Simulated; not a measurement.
# Lattice dynamics of SiC (Moissanite 3C, F-43m), part 2 of 2

Wanted: phonon frequencies of SiC (Moissanite 3C, F-43m) and what follows from them.

DFT PBE, scalar-relativistic, plane waves, PAW.

So far. Step 3 (Tight relaxation): The forces vanish by symmetry and the pressure is 0.002 GPa, within the tolerances set. The cell now holds 10.50 Å³/atom. The relaxed cell has a = 4.380 Å (conventional setting).

## (4) Modes at Γ

The zone centre is the only wavevector solved here; it holds the modes that light can see, as far as symmetry allows. The response to a homogeneous field gives the Born charges and the dielectric tensor.

Contents of input.yaml:

```yaml
crystal:
  lattice:
    - [0.0, 2.18986759, 2.18986759]
    - [2.18986759, 0.0, 2.18986759]
    - [2.18986759, 2.18986759, 0.0]
  atoms:
    - { symbol: Si, position: [0.0, 0.0, 0.0] }
    - { symbol: C, position: [0.25, 0.25, 0.25] }
kpoints:
  mp_grid: { grid: [10, 10, 10] }
hamiltonian:
  xc: pbe
scf:
  occupations: { method: fixed }
output:
  eigenvalues: true
phonons:
  method: dfpt
  dielectric: true
  rigid_motions: translations
```

Command:

```sh
dft run input.yaml --threads 4 --pin off --max-ram 7168MiB --backend cpu --events-out ev --progress --plain --runs-dir out
```

Numbers of over 12 decimals in the logs are rounded to 6 here.

The program printed:

```text
[...]
Crystal: 2 atoms, lattice volume = 21.003 Å³
Basis set: ecut = 420 eV, 411 PW (Γ), exchange–correlation on 48×48×48 points (8 copies of the dense FFT grid, shifted against one another)
Bands: 8, of which v1, the nominal top of the filled ones, is band 4 counted from 1 (3 counted from 0)
Symmetry: 24 space group operations
k-points: 171 of 1000 (irreducible under 4 space group operations, time reversal used)
[...]
SCF iter   1: F=—  HF=-887.160253 eV  |F-HF|=—  |Δ(HF+E_count)|=         —  Δρ=2.40e-3  dr2=1.30e-3  ethr=1.77e-3  ⟨swp⟩=4.8  Hψ=9663  notcnv=0  defer=280
[...]
SCF iter   6: F=-887.160152 eV  HF=-887.160152 eV  |F-HF|=2.29e-11  |Δ(HF+E_count)|=   1.94e-9  Δρ=3.93e-7  dr2=2.19e-11  ethr=1.25e-12  ⟨swp⟩=7.0  Hψ=7869  notcnv=0
SCF 1 converged in 6 iterations: F = -887.160152 eV  dr2 = 2.19e-11
[...]
NSCF: frozen V_eff on 2 k-points
DFPT response loops at Γ: preconditioner auto → none (the input reference at scf.mixing.eps_inf says where Resta's filter doesn't serve); β = 0.50; Broyden in place of MSR1
── the response to a field inside a basis, on 10×10×10 k-points: an SCF that follows is theirs, and a resumed run solves both again ──
Bands: 5, of which v1, the nominal top of the filled ones, is band 4 counted from 1 (3 counted from 0)
k-points: 110 of 1000 (irreducible under 6 space group operations, time reversal used)
[...]
Eigensolver: Dense (110 Hₖ)
SCF iter   1: F=—  HF=-887.161382 eV  |F-HF|=—  |Δ(HF+E_count)|=         —  Δρ=3.64e-4  dr2=4.05e-6  ethr=1.00e-1
[...]
SCF iter   4: F=-887.161390 eV  HF=-887.161390 eV  |F-HF|=4.53e-10  |Δ(HF+E_count)|=   2.83e-8  Δρ=3.51e-6  dr2=8.83e-10  ethr=2.73e-9
SCF 1 converged in 4 iterations: F = -887.161390 eV  dr2 = 8.83e-10
[...]
SCF converged after 6 iterations
Free energy (F): -887.160152 eV
[...]
Internal energy: -887.160152 eV  (E = F + TS)
E sigma→0 (E₀):  -887.160152 eV
Fermi energy:    9.292848 eV
[...]
--- Band table (eV; the first three rows and the last of 171) ---
[...]
--- Phonons (Γ-DFPT): 2 representative perturbations + reference, on 171 of 1000 k-points (Σ response iterations 6) ---
  k mesh reduced under 4 symmetry operations, with k and −k counted as one. Each operation leaves every solved perturbation unchanged. A smaller set is not considered because the run solves the response to a homogeneous field
  ASR residual: 2.177e-4 → 0.000e0 eV/Å²; symmetrization residual: 2.770e-7 eV/Å²
  ASR residual per site (eV/Å²): 2.80e-5 2.18e-4
  Γ frequencies (cm⁻¹): 0.00 0.00 0.00 774.84 774.84 774.84
  ε∞ (high-frequency dielectric tensor):
        7.002020    -0.000000     0.000000
       -0.000000     7.002020     0.000000
        0.000000     0.000000     7.002020
  ε⁰ (static dielectric tensor: ions relaxed, cell fixed):
       10.387938    -0.000000    -0.000000
       -0.000000    10.387938     0.000000
       -0.000000     0.000000    10.387938
  ε⁰ − ε∞ (ionic part):
        3.385918    -0.000000    -0.000000
       -0.000000     3.385918    -0.000000
       -0.000000    -0.000000     3.385918
  softest optical mode at Γ: 774.84 cm⁻¹; the repairs (sum rule, projections) moved no ω² at Γ by more than (2.23 cm⁻¹)²
  Born effective charges Z* (e; rows j = field, columns β = displacement):
    site 0:
         2.70184   -0.00000   -0.00000
        -0.00000    2.70184    0.00000
        -0.00000    0.00000    2.70184
    site 1:
        -2.70184    0.00000    0.00000
         0.00000   -2.70184   -0.00000
         0.00000   -0.00000   -2.70184
  Z* charge neutrality: 9.264e-4 e pre-enforcement
  solved inside a basis spanned on kpoints, on 10×10×10 k-points, its susceptibility summed on 14×14×14: ε∞ is read to err by 2.0e-2, Z* by 9.5e-3 e (field_mesh: kpoints solves on kpoints); Z* is corrected for what the basis lacks
  optical modes at Γ without the LO–TO term, one row a degenerate level:
      ω (cm⁻¹)  modes    IR ((D/Å)²/amu)
        774.84      3            60.0553
  optical modes at Γ + LO–TO along q̂ = [1.0000, 0.0000, 0.0000]:
      ω (cm⁻¹)  modes    IR ((D/Å)²/amu)
        774.84      2            40.0369
        943.77      1            20.0184
  optical modes at Γ + LO–TO along q̂ = [0.0000, 1.0000, 0.0000]:
      ω (cm⁻¹)  modes    IR ((D/Å)²/amu)
        774.84      2            40.0369
        943.77      1            20.0184
  optical modes at Γ + LO–TO along q̂ = [0.0000, 0.0000, 1.0000]:
      ω (cm⁻¹)  modes    IR ((D/Å)²/amu)
        774.84      2            40.0369
        943.77      1            20.0184
```

Wall time 12 s (4 threads of Arm Neoverse N1, shared host); peak memory 0.43 GiB.

Reading the cycles: dr2 is the Hartree energy of the density residual (eV), the measure of convergence; HF is the Harris–Foulkes estimate of the energy, which meets the free energy F at convergence.

Numbers from this step:

```yaml
sum_rule_residual_before_enforcement: 2.18e-4 eV/Å²
miss_of_the_charge_sum_rule: 9.26e-4 e
estimated_error_of_the_dielectric_tensor: 0.01995
estimated_error_of_the_born_charges: 0.009533 e
point_group: -43m
highest_optical_mode_at_the_zone_centre_no_lo_to_term: 774.8 cm⁻¹
lowest_optical_zone_centre_mode: 774.8 cm⁻¹
mean_high_frequency_dielectric_constant: 7.002
largest_born_charge_third_of_the_trace: 2.702 e
mean_static_dielectric_constant: 10.39
top_of_the_zone_centre_spectrum_with_the_field: 943.8 cm⁻¹
```

Without the LO-TO term. Patterns of degenerate modes are one choice out of their space. The modes at Γ (shares of kinetic energy by element, %):

```
mode  frequency (cm⁻¹)  symmetry  Si %  C %
   1               0.0  acoustic    70   30
   2               0.0  acoustic    70   30
   3               0.0  acoustic    70   30
   4             774.8        T2    30   70
   5             774.8        T2    30   70
   6             774.8        T2    30   70
```

Displacements in mode 6 (774.8 cm⁻¹), the largest set to 1:
```
Si1  0.00 -0.43  0.00
C2   0.00  1.00  0.00
```

Optical modes at the zone centre, without and with the macroscopic field of the longitudinal modes; each column is sorted by frequency, so a row need not hold one and the same mode. Modes with and without the field, by row:

```csv
rank among optical modes,no field (cm⁻¹),"q along (1, 0, 0) (cm⁻¹)"
1,774.8,774.8
2,774.8,774.8
3,774.8,943.8
```

Born charge (rows field, columns displacement) (e), principal values of the symmetric part by kind of site:

```csv
atom,atoms with these values,low,middle,high,mean
Si1,1,2.70,2.70,2.70,2.70
C2,1,-2.70,-2.70,-2.70,-2.70
```

In full for Si1:

```
2.70 0.00 0.00
0.00 2.70 0.00
0.00 0.00 2.70
```

High-frequency dielectric tensor:

```
7.00 0.00 0.00
0.00 7.00 0.00
0.00 0.00 7.00
```

Static dielectric tensor (ions relaxed, fixed cell):

```
10.39  0.00  0.00
 0.00 10.39  0.00
 0.00  0.00 10.39
```

Transverse modes. Infrared lines, with heights relative to the strongest:

```
position (cm⁻¹)  label  relative intensity
            775     T2                 100
```

Before it was imposed, the acoustic sum rule was missed by 2.2e-4 eV/Å² and the charge sum rule by 9.3e-4 e. Small misses are needed for a sound result but don't prove that mesh and cutoff are converged. The lowest optical mode is real, 775 cm⁻¹.

## (5) Outcome

| Item | Value |
| --- | --- |
| space group after relaxation (within 0.01 Å) | F-43m |
| volume per atom | 10.5 Å³ |
| gap on the k-mesh | 1.37 eV |
| highest optical mode at the zone centre (no LO-TO term) | 775 cm⁻¹ |
| top of the zone-centre spectrum with the field | 944 cm⁻¹ |
| lowest optical zone-centre mode | 775 cm⁻¹ |
| mean high-frequency dielectric constant | 7.00 |
| mean static dielectric constant | 10.4 |
| largest Born charge (third of the trace) | 2.70 e |
| imaginary modes at Γ (the only wavevector solved) | none |

What this shows: The structure is stable against zone-centre distortions, since no mode there is imaginary; other wavevectors were not solved, so zone-boundary instabilities are untested. Without the field, the optical modes at Γ form one degenerate level at 775 cm⁻¹. No dispersion was computed. The highest mode in this list at Γ, 774.8 cm⁻¹, is mostly motion of C (70 % of the kinetic energy). With the macroscopic field of the longitudinal modes the top of the zone-centre spectrum lies at 944 cm⁻¹, against 775 cm⁻¹ without it. Lattice motion raises the mean dielectric constant from 7.002 to 10.39. The strongest infrared line is at 775 cm⁻¹. These are harmonic frequencies at zero temperature: anharmonic shifts, linewidths and thermal expansion are left out.

Calculation against experiment:

```
                                    quantity  measured        PBE, PAW
                      lattice constant a (Å)     4.357  4.380 (+0.5 %)
                     ε∞ (mean of the tensor)      6.49   7.00 (+7.9 %)
Raman mode, TO at Gamma (degenerate … (cm⁻¹)       796    775 (-2.7 %)
           infrared mode, TO at Gamma (cm⁻¹)     797.5    775 (-2.8 %)
```

Measured values from arxiv:1210.3244 (2012), arxiv:astro-ph/9903031 (1999), arxiv:cond-mat/0701342 (2007) and arxiv:0803.1210 (2008).

How well it matches: The lattice constant a is off by +0.5 %: good agreement. The ε∞ is off by +7.9 %: fair agreement. The Raman mode is off by -2.7 %: good agreement. The infrared mode is off by -2.8 %: good agreement. The grades are ours: good and fair within 0.7 and 1.5 % for the lattice constant a, 7 and 18 % for the ε∞, 3 and 7 % for the Raman mode and 3 and 7 % for the infrared mode. Zero-point motion and thermal expansion (measured at up to 300 K) are not in the computed lattice constants, Raman mode and infrared mode. As a rule both would widen the computed cell, so the excess over experiment is if anything larger than shown.

[Logs are printed without paths, hosts, clocks, repeated set-up lines and the standing remarks that a program may print on its own settings, such as how far it seeks lower states.]

[Hosts, paths, dates, database ids (printed as entryN), source tags and the programs' standing remarks are cut or masked in the printed files.]
